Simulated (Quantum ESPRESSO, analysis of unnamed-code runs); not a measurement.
**BP (F-43m):H_P (+1), modes by finite differences (Quantum ESPRESSO)**

Aim: the highest vibrational modes at H_P in BP (F-43m), charge +1, from forces under small displacements. Model: a cell of 54 host atoms with 1 P taken out and 1 H put in.

Main program and level: Quantum ESPRESSO 7.5; Quantum ESPRESSO plane-wave DFT, LDA, GBRV 1.5 LDA potentials; relaxation and finite-displacement force constants of a defect supercell.

## Step 1: The starting structure

The cell holds 54 atoms: 27 B, 26 P and 1 H. Its edges and angles: a = 9.532 Å, b = 9.532 Å, c = 9.532 Å, α = 60.0°, β = 60.0°, γ = 60.0°. It derives from BP. Nearest the centre at fractional (0.250, 0.583, 0.583): H10 at 0.01 Å, B17 at 1.92 Å, B29 at 1.94 Å, B33 at 1.94 Å, B35 at 1.96 Å, P16 at 3.16 Å, P26 at 3.17 Å, P6 at 3.17 Å. The cell carries charge +1.

The host's cell was relaxed beforehand at this level; the supercell's shortest repeat is 9.5 Å, and it is sampled at the zone centre.

## Step 2: Relaxation

Harmonic modes want a structure without forces; the start is slightly displaced and has no symmetry.

Contents of pw.in:

```
&CONTROL
  calculation = 'relax'
  prefix = 'pwscf'
  outdir = './tmp'
  pseudo_dir = './pseudo'
  tprnfor = .true.
  disk_io = 'low'
  nstep = 90
  forc_conv_thr = 0.00047
  etot_conv_thr = 0.0001
/
&SYSTEM
  ibrav = 0
  nat = 54
  ntyp = 3
  ecutwfc = 45
  ecutrho = 360
  nbnd = 114
  occupations = 'smearing'
  smearing = 'fd'
  degauss = 0.00073499
  nspin = 2
  starting_magnetization(1) = 0.1667
  starting_magnetization(2) = 0.1
  starting_magnetization(3) = 0.5
  tot_magnetization = 1
  tot_charge = 1
  nosym = .true.
/
&ELECTRONS
  conv_thr = 5d-08
  electron_maxstep = 100
  mixing_beta = 0.3
/
&IONS
  ion_dynamics = 'bfgs'
/
ATOMIC_SPECIES
B     10.8100 b_lda_v1.4.uspp.F.UPF
P     30.9738 p_lda_v1.5.uspp.F.UPF
H      1.0080 h_lda_v1.4.uspp.F.UPF
CELL_PARAMETERS angstrom
   0.0000000000    6.7398091106    6.7398091106
   6.7398091106    0.0000000000    6.7398091106
   6.7398091106    6.7398091106    0.0000000000
ATOMIC_POSITIONS crystal
B      0.0000260143   -0.0006361307    0.0006388685
P      0.2493815936    0.2484114154    0.2496064992
B      0.0008767293   -0.0019721755    0.3354393633
P      0.2516326916    0.2491615898    0.5827908255
B     -0.0011852718    0.0011201695    0.6657811053
P      0.2472212119    0.2517603265    0.9164537946
B     -0.0013687888    0.3306031892   -0.0015011836
P      0.2491530647    0.5847839898    0.2480261288
B     -0.0031830743    0.3309151517    0.3361003774
H      0.2506715705    0.5829139413    0.5825538200
B      0.0000821946    0.3310733640    0.6655211929
P      0.2511820081    0.5803540903    0.9178457758
B      0.0003709057    0.6649969102    0.0015973768
P      0.2503182003    0.9164904180    0.2499276468
B      0.0029600462    0.6667307939    0.3305427435
P      0.2528107785    0.9141215204    0.5824351818
B      0.0037881043    0.6645750341    0.6673306541
P      0.2520592142    0.9158909226    0.9147732945
B      0.3342293250   -0.0010440315    0.0006238813
P      0.5834397304    0.2483898610    0.2530951534
B      0.3327333411    0.0008832386    0.3329021964
P      0.5837914661    0.2491052170    0.5815859172
B      0.3321347797   -0.0017470665    0.6704140061
P      0.5827203256    0.2461787135    0.9187194112
B      0.3351392798    0.3343249772   -0.0020224665
P      0.5817919026    0.5840544681    0.2508131904
B      0.3348308162    0.3308832457    0.3352265905
P      0.5839292319    0.5824686502    0.5835221508
B      0.3323003244    0.3343407003    0.6652202274
P      0.5858513544    0.5822688145    0.9167439590
B      0.3337257648    0.6655178275    0.0010951055
P      0.5828057106    0.9184926549    0.2505156056
B      0.3332769918    0.6629657710    0.3341612399
P      0.5842579787    0.9137391583    0.5817310496
B      0.3347231880    0.6634257436    0.6702727027
P      0.5848048448    0.9162923969    0.9156522986
B      0.6674155069    0.0008145489   -0.0012071551
P      0.9148497404    0.2516407017    0.2495163956
B      0.6657431253    0.0015018347    0.3319100324
P      0.9189175862    0.2481780523    0.5832458282
B      0.6657776081    0.0006250826    0.6662403430
P      0.9180344858    0.2494397107    0.9127808071
B      0.6680343750    0.3280795435    0.0005164886
P      0.9157505675    0.5859831413    0.2490343759
B      0.6662008107    0.3365792727    0.3303788367
P      0.9146843090    0.5847060678    0.5851692368
B      0.6669819220    0.3354630733    0.6641811296
P      0.9163310545    0.5819033990    0.9168883503
B      0.6673403696    0.6687906749   -0.0035173855
P      0.9179278305    0.9154351578    0.2508885743
B      0.6664524401    0.6656340529    0.3328204949
P      0.9159064660    0.9167593669    0.5832583468
B      0.6691435020    0.6678710726    0.6623941293
P      0.9166159966    0.9174680843    0.9143713643
K_POINTS gamma
```

Run with:

```bash
OMP_NUM_THREADS=1 mpirun -n 4 pw.x -in pw.in > pw.out
```

The log of the run:

```text
[shortened: banners, details of potentials and solvers, and blank lines are left out]
     gamma-point specific algorithms are used
     bravais-lattice index     =            0
     lattice parameter (alat)  =      18.0120  a.u.
     unit-cell volume          =    4132.0863 (a.u.)^3
     number of atoms/cell      =           54
     number of atomic types    =            3
     number of electrons       =       211.00 (up: 106.00, down: 105.00)
     number of Kohn-Sham states=          114
     kinetic-energy cutoff     =      45.0000  Ry
     charge density cutoff     =     360.0000  Ry
     scf convergence threshold =      5.0E-08
     mixing beta               =       0.3000
     number of iterations used =            8  plain     mixing
     energy convergence thresh.=      1.0E-04
     force convergence thresh. =      4.7E-04
     Exchange-correlation=  SLA  PZ   NOGX NOGC
                           (   1   1   0   0   0   0   0)
     nstep                     =           90
     crystal axes: (cart. coord. in units of alat)
               a(1) = (   0.000000   0.707107   0.707107 )
               a(2) = (   0.707107   0.000000   0.707107 )
               a(3) = (   0.707107   0.707107   0.000000 )
     PseudoPot. # 1 for B  read from file:
     b_lda_v1.4.uspp.F.UPF
     Pseudo is Ultrasoft + core correction, Zval =  3.0
     PseudoPot. # 2 for P  read from file:
     p_lda_v1.5.uspp.F.UPF
     Pseudo is Ultrasoft + core correction, Zval =  5.0
[...]
PseudoPot. # 3 for H  read from file:
     h_lda_v1.4.uspp.F.UPF
     Pseudo is Ultrasoft, Zval =  1.0
     atomic species   valence    mass     pseudopotential
     B                 3.00    10.81000     B ( 1.00)
     P                 5.00    30.97380     P ( 1.00)
     H                 1.00     1.00800     H ( 1.00)
     Starting magnetic structure
     atomic species   magnetization
     B               0.167
     P               0.100
     H               0.500
     No symmetry found
     site n.     atom                  positions (alat units)
         1        B      tau(   1) = (   0.0000019   0.0004701  -0.0004314  )
         2        P      tau(   2) = (   0.3521518   0.3528379   0.3519928  )
         3        B      tau(   3) = (   0.2357969   0.2378114  -0.0007746  )
         4        P      tau(   4) = (   0.5882792   0.5900265   0.3541150  )
[...]
number of k points=     1  Fermi-Dirac smearing, width (Ry)=  0.0007
                       cart. coord. in units 2pi/alat
        k(    1) = (   0.0000000   0.0000000   0.0000000), wk =   1.0000000
     Dense  grid:   238377 G-vectors     FFT dimensions: ( 120, 120, 120)
     Smooth grid:    84308 G-vectors     FFT dimensions: (  80,  80,  80)
     Generating pointlists ...
     new r_m :   0.0823 (alat units)  1.4824 (a.u.) for type    1
     new r_m :   0.0823 (alat units)  1.4824 (a.u.) for type    2
     new r_m :   0.0832 (alat units)  1.4978 (a.u.) for type    3
     starting charge     211.9898, renormalised to     211.0000
     Self-consistent Calculation
     iteration #  1     ecut=    45.00 Ry     beta= 0.30
     total energy              =    -579.00357624 Ry
     estimated scf accuracy    <       4.79501210 Ry
     total magnetization       =     1.00 Bohr mag/cell
     absolute magnetization    =     1.78 Bohr mag/cell
     iteration #  2     ecut=    45.00 Ry     beta= 0.30
     total energy              =    -578.64770003 Ry
     estimated scf accuracy    <       1.57837618 Ry
     total magnetization       =     1.00 Bohr mag/cell
[...]
[... 366 further cycles ...]
[...]
iteration #  7     ecut=    45.00 Ry     beta= 0.30
     total energy              =    -579.13901204 Ry
     estimated scf accuracy    <          7.9E-10 Ry
     total magnetization       =     1.00 Bohr mag/cell
     absolute magnetization    =     1.09 Bohr mag/cell
     iteration #  8     ecut=    45.00 Ry     beta= 0.30
     Magnetic moment per site  (integrated on atomic sphere of radius R)
     atom   1 (R=0.051)  charge=  0.4600  magn=  0.0034
     atom   2 (R=0.080)  charge=  1.5952  magn=  0.0021
     atom   3 (R=0.051)  charge=  0.4603  magn=  0.0020
     atom   4 (R=0.080)  charge=  1.6006  magn=  0.0019
[...]
End of self-consistent calculation
 ------ SPIN UP ------------
          k = 0.0000 0.0000 0.0000 ( 10498 PWs)   bands (ev):
    -6.4854  -4.6303  -4.6296  -4.6240  -4.5805  -4.5532  -4.5525  -4.5265
    -4.2722  -3.9120  -3.9116  -3.8921  -3.8916  -3.8668  -3.2177  -2.0944
    -2.0560  -2.0546  -1.9904  -1.9900  -1.9821  -1.9664  -1.9652  -1.9438
    -1.9222  -1.9214   0.6416   1.1966   1.1971   1.2076   1.2083   1.2168
[...]
------ SPIN DOWN ----------
          k = 0.0000 0.0000 0.0000 ( 10498 PWs)   bands (ev):
    -6.4688  -4.6070  -4.6061  -4.6057  -4.5687  -4.5394  -4.5388  -4.5105
    -4.2580  -3.8929  -3.8925  -3.8755  -3.8749  -3.8480  -3.1954  -2.0759
    -2.0356  -2.0340  -1.9760  -1.9757  -1.9661  -1.9511  -1.9503  -1.9302
    -1.9078  -1.9070   0.6978   1.2156   1.2157   1.2225   1.2229   1.2284
[...]
the spin up/dw Fermi energies are    10.0128    9.1829 ev
!    total energy              =    -579.13901204 Ry
     estimated scf accuracy    <          1.5E-10 Ry
     smearing contrib. (-TS)   =      -0.00000000 Ry
     internal energy E=F+TS    =    -579.13901204 Ry
     The total energy is F=E-TS. E is the sum of the following terms:
     one-electron contribution =     165.56205680 Ry
     hartree contribution      =      40.14406186 Ry
     xc contribution           =    -237.71824426 Ry
     ewald contribution        =    -547.12688643 Ry
     total magnetization       =     1.00 Bohr mag/cell
     absolute magnetization    =     1.09 Bohr mag/cell
     convergence has been achieved in   8 iterations
     Forces acting on atoms (cartesian axes, Ry/au):
     atom    1 type  1   force =    -0.00007958   -0.00008447    0.00004220
     atom    2 type  2   force =     0.00013848    0.00000805   -0.00014189
     atom    3 type  1   force =    -0.00025297    0.00003942   -0.00030939
     atom    4 type  2   force =    -0.00010780    0.00024175   -0.00006667
[...]
Total force =     0.001986     Total SCF correction =     0.000014
     Energy error            =      1.1E-05 Ry
     Gradient error          =      4.9E-04 Ry/Bohr
     number of scf cycles    =  35
     number of bfgs steps    =  34
     energy             old  =    -579.1390012483 Ry
     energy             new  =    -579.1390120382 Ry
     CASE: energy            _new < energy            _old
     new trust radius        =       0.0039486012 bohr
     new conv_thr            =       0.0000000005 Ry
ATOMIC_POSITIONS (crystal)
B                0.0008185750       -0.0007944724       -0.0003949450
P                0.2512218160        0.2490891072        0.2494664476
B                0.0007812608       -0.0008897481        0.3327761792
P                0.2502273560        0.2514152153        0.5809234522
[...]
Generating pointlists ...
     Self-consistent Calculation
     iteration #  1     ecut=    45.00 Ry     beta= 0.30
     total energy              =    -579.13901752 Ry
     estimated scf accuracy    <       0.00000333 Ry
     total magnetization       =     1.00 Bohr mag/cell
     absolute magnetization    =     1.09 Bohr mag/cell
     iteration #  2     ecut=    45.00 Ry     beta= 0.30
     total energy              =    -579.13901763 Ry
     estimated scf accuracy    <       0.00000091 Ry
     total magnetization       =     1.00 Bohr mag/cell
[...]
iteration #  6     ecut=    45.00 Ry     beta= 0.30
     total energy              =    -579.13901763 Ry
     estimated scf accuracy    <          2.0E-09 Ry
     total magnetization       =     1.00 Bohr mag/cell
     absolute magnetization    =     1.09 Bohr mag/cell
     iteration #  7     ecut=    45.00 Ry     beta= 0.30
     Magnetic moment per site  (integrated on atomic sphere of radius R)
     atom   1 (R=0.051)  charge=  0.4601  magn=  0.0034
     atom   2 (R=0.080)  charge=  1.5952  magn=  0.0021
     atom   3 (R=0.051)  charge=  0.4604  magn=  0.0020
     atom   4 (R=0.080)  charge=  1.6007  magn=  0.0019
[...]
End of self-consistent calculation
 ------ SPIN UP ------------
          k = 0.0000 0.0000 0.0000 ( 10498 PWs)   bands (ev):
    -6.4854  -4.6300  -4.6297  -4.6239  -4.5802  -4.5530  -4.5526  -4.5265
    -4.2732  -3.9120  -3.9114  -3.8918  -3.8917  -3.8668  -3.2175  -2.0943
    -2.0554  -2.0551  -1.9903  -1.9901  -1.9821  -1.9664  -1.9654  -1.9442
    -1.9222  -1.9212   0.6416   1.1963   1.1968   1.2079   1.2084   1.2171
[...]
------ SPIN DOWN ----------
          k = 0.0000 0.0000 0.0000 ( 10498 PWs)   bands (ev):
    -6.4688  -4.6069  -4.6061  -4.6055  -4.5684  -4.5393  -4.5389  -4.5106
    -4.2591  -3.8929  -3.8923  -3.8751  -3.8750  -3.8480  -3.1952  -2.0758
    -2.0349  -2.0345  -1.9758  -1.9758  -1.9661  -1.9511  -1.9504  -1.9305
    -1.9078  -1.9068   0.6978   1.2152   1.2156   1.2226   1.2229   1.2287
[...]
the spin up/dw Fermi energies are    10.0129    9.1829 ev
!    total energy              =    -579.13901763 Ry
     estimated scf accuracy    <          4.2E-10 Ry
     smearing contrib. (-TS)   =      -0.00000000 Ry
     internal energy E=F+TS    =    -579.13901763 Ry
     The total energy is F=E-TS. E is the sum of the following terms:
     one-electron contribution =     165.56143135 Ry
     hartree contribution      =      40.14442168 Ry
     xc contribution           =    -237.71828523 Ry
     ewald contribution        =    -547.12658542 Ry
     total magnetization       =     1.00 Bohr mag/cell
     absolute magnetization    =     1.09 Bohr mag/cell
     convergence has been achieved in   7 iterations
     Forces acting on atoms (cartesian axes, Ry/au):
     atom    1 type  1   force =    -0.00005058    0.00004649    0.00012600
     atom    2 type  2   force =     0.00004684   -0.00003407   -0.00017822
     atom    3 type  1   force =    -0.00018398   -0.00002259   -0.00014677
     atom    4 type  2   force =     0.00002119    0.00005759   -0.00004127
[...]
Total force =     0.001606     Total SCF correction =     0.000029
     Energy error            =      5.6E-06 Ry
     Gradient error          =      4.3E-04 Ry/Bohr
     bfgs converged in  36 scf cycles and  35 bfgs steps
     (criteria: energy <  1.0E-04 Ry, force <  4.7E-04 Ry/Bohr)
     End of BFGS Geometry Optimization
     Final energy             =    -579.1390176263 Ry
Begin final coordinates
ATOMIC_POSITIONS (crystal)
B                0.0008185750       -0.0007944724       -0.0003949450
P                0.2512218160        0.2490891072        0.2494664476
B                0.0007812608       -0.0008897481        0.3327761792
P                0.2502273560        0.2514152153        0.5809234522
[...]
End final coordinates
   JOB DONE.
```

It took 23 min on 4 MPI ranks of Arm Neoverse V1, shared host; peak memory 1.5 GiB.

(Continued in part 2 of 2.)

[Logs are printed without paths, hosts, clocks, repeated set-up lines and the standing remarks that a program may print on its own settings, such as how far it seeks lower states.]

[Hosts, paths, dates, database ids (printed as entryN), source tags and the programs' standing remarks are cut or masked in the printed files.]
